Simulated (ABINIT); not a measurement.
LiTaO3 (R3c), treated twice.

It takes space group R3c (No. 161, trigonal). Conventional cell: a = 5.154 Å, b = 5.154 Å, c = 13.783 Å, α = 90.00°, β = 90.00°, γ = 120.00°. Nearest to Li lie 6 O at 2.04 to 2.31 Å. Ta has 6 O at 1.91 to 2.07 Å nearest. Nearest to O lie 2 Ta at 1.91 to 2.07 Å and 2 Li at 2.04 to 2.31 Å. Farther neighbours and most contacts between anions are not listed.

```xyz
10
Lattice="2.5770 1.4878 4.5943 -2.5770 1.4878 4.5943 0.0000 -2.9757 4.5943" Properties=species:S:1:pos:R:3 pbc="T T T"
Li    0.0000    0.0000    3.8703
Li    0.0000    0.0000   10.7618
Ta    0.0000    0.0000    0.0124
Ta    0.0000    0.0000    6.9039
O    -0.6299   -1.4430    5.5564
O     1.5647    0.1760    5.5564
O    -0.9348    1.2670    5.5564
O    -1.6422   -0.2208    7.8536
O     0.6299    1.5326    7.8536
O     1.0123   -1.3118    7.8536
```

The cell and positions come from the Crystallography Open Database and are kept as given unless a step says otherwise. Spin-orbit coupling is left out unless a run names it.

The first (ABINIT, G0W0 on LDA, norm-conserving files, 2×2×2 mesh, 104 bands, screening to 106.1 eV, Godby-Needs plasmon pole) moved the gap on the mesh from 3.82 eV to 5.89 eV.

**Question.** What gap does the second give (ABINIT, evGW0 on LDA, norm-conserving files, 2×2×2 mesh, 104 bands, screening to 106.1 eV, Godby-Needs plasmon pole, carried to self-consistency)?

6.16 eV, that is +0.27 eV from the first. Updating the levels in G widens the gap a little.

The 2×2×2 mesh is coarse for this cell, which bears on the long-range parts of exchange and screening.

The many-body steps are scalar-relativistic: spin-orbit coupling is not in them.

Measured cost of this study's runs, whether or not they are used above (ABINIT, LDA, LiTaO3, 10 atoms, cutoff 36 Ha), all on 4 MPI ranks of Arm Neoverse V1, shared host:

| run | k-mesh | bands | screening cutoff | frequencies | runs | wall time |
| --- | --- | --- | --- | --- | --- | --- |
| SCF | 6×6×6 | – | – | – | 1 | 3.3 min |
| states at fixed density | 2×2×2 | 114 | – | – | 1 | 38 s |
| screening | 2×2×2 | 104 | 3.9 Ha | plasmon pole | 1 | 41 s |
| G0W0 self-energy | 2×2×2 | 104 | 3.9 Ha | plasmon pole | 1 | 5.6 s |
| evGW0 self-energy, one cycle | 2×2×2 | 104 | 3.9 Ha | plasmon pole | 3 | 88 s each |

Each time is that of one step. Some steps read the files of earlier runs, which need not all be listed here.

[Paths, hosts, dates, memory and timing lines, banners, echoed tables and standing remarks are left out of the program output.]

[Logs are printed without paths, hosts, clocks, repeated set-up lines and the standing remarks that a program may print on its own settings, such as how far it seeks lower states.]

[Runs of the session that timed out or met a known fault of the program may be left out.]

[Hosts, paths, dates, database ids (printed as entryN), source tags and the programs' standing remarks are cut or masked in the printed files.]

[G0W0 gaps are taken among the corrected bands and points alone; a level outside them can change the order at an edge.]

[Where the unnamed code stands beside ABINIT at settings called matched, ABINIT's density can come from a denser mesh and the files from another edition; pairs whose starting gaps differed by over 0.03 eV were left out, so agreement reads better than it is.]
